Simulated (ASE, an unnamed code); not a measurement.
**A faulty run on GaH10C2SeN2O3F3 (P2_1/c) (88 atoms)**

Program: the unnamed code. The cell: 4 Ga, 40 H, 8 C, 4 Se, 8 N, 12 O and 12 F.

File input.yaml:

```yaml
crystal:
  lattice:
    - [9.1107, 0.0, 0.0]
    - [0.0, 8.0382, 0.0]
    - [-0.00851, 0.0, 10.8302]
  atoms:
    - { symbol: Ga, position: [0.31268, 0.82924, 0.36728] }
    - { symbol: Ga, position: [0.68511, 0.33257, 0.13627] }
    - { symbol: Ga, position: [0.68786, 0.1767, 0.6339] }
    - { symbol: Ga, position: [0.31555, 0.67128, 0.86146] }
    - { symbol: H, position: [0.18621, 0.20276, 0.49197] }
    - { symbol: H, position: [0.81002, 0.70089, 0.01099] }
    - { symbol: H, position: [0.81455, 0.79724, 0.51146] }
    - { symbol: H, position: [0.18899, 0.29661, 0.98953] }
    - { symbol: H, position: [0.06668, 0.34361, 0.55303] }
    - { symbol: H, position: [0.94008, 0.85044, 0.95043] }
    - { symbol: H, position: [0.93594, 0.6528, 0.44529] }
    - { symbol: H, position: [0.06317, 0.15066, 0.05626] }
    - { symbol: H, position: [0.28864, 0.17502, 0.70733] }
    - { symbol: H, position: [0.71015, 0.67892, 0.79505] }
    - { symbol: H, position: [0.70712, 0.82709, 0.29584] }
    - { symbol: H, position: [0.28918, 0.32947, 0.20716] }
    - { symbol: H, position: [0.12794, 0.27868, 0.75674] }
    - { symbol: H, position: [0.87162, 0.77816, 0.75012] }
    [... 64 atom lines left out ...]
    - { symbol: F, position: [0.74916, 0.40113, 0.64043] }
    - { symbol: F, position: [0.2447, 0.89299, 0.86068] }
    - { symbol: F, position: [0.1757, 0.86514, 0.23732] }
    - { symbol: F, position: [0.8167, 0.37028, 0.26002] }
    - { symbol: F, position: [0.81826, 0.12514, 0.76671] }
    - { symbol: F, position: [0.17947, 0.63435, 0.73279] }
kpoints:
  mp_grid: { grid: [1, 1, 1] }
hamiltonian:
  xc: PBE-sol
  dispersion: d3bj
  pseudopotentials: { kind: paw, core: large }
scf:
  occupations: { method: fermi_dirac, width: 0.025 }
  max_iter: 60
output:
  forces: true
```

On the command line:

```sh
$ dft run input.yaml --threads 4 --pin off --max-ram 8192MiB --backend cpu --events-out ev --progress --plain --runs-dir out
```

What it wrote:

```text
Error: YAML parse error: error: line 98 column 7: hamiltonian.xc: unknown variant `PBE-sol`, expected one of `lda`, `lda-pw`, `pw92`, `pbe`, `pbesol`, `rpbe`, `revpbe`, `blyp`, `pbe0`, `revpbe0`, `b3lyp`, `b3lyp5`, `hse06`, `wpbeh`, `hiss`, `lc_wpbe`, `cam_b3lyp`, `hf`, `r2scan`, `r2scanh`, `r2scan0`, `r2scan50`
   --> <input>:98:7
    |
 96 |   mp_grid: { grid: [1, 1, 1] }
 97 | hamiltonian:
 98 |   xc: PBE-sol
    |       ^ hamiltonian.xc: unknown variant `PBE-sol`, expected one of `lda`, `lda-pw`, `pw92`, `pbe`, `pbesol`, `rpbe`, `revpbe`, `blyp`, `pbe0`, `revpbe0`, `b3lyp`, `b3lyp5`, `hse06`, `wpbeh`, `hiss`, `lc_wpbe`, `cam_b3lyp`, `hf`, `r2scan`, `r2scanh`, `r2scan0`, `r2scan50`
 99 |   dispersion: d3bj
100 |   pseudopotentials: { kind: paw, core: large }
    |
```

Elapsed: 0.02 s, on 4 threads of Arm Neoverse V2, shared host; peak memory 0.021 GiB.

Q: Name the fault and the fix.

An unknown functional: hamiltonian.xc = "PBE-sol".

The fix is to type the functional by a name that the program lists.

The program refused it before any cycle.

[Logs are printed without paths, hosts, clocks, repeated set-up lines and the standing remarks that a program may print on its own settings, such as how far it seeks lower states.]

[Hosts, paths, dates, database ids (printed as entryN), source tags and the programs' standing remarks are cut or masked in the printed files.]
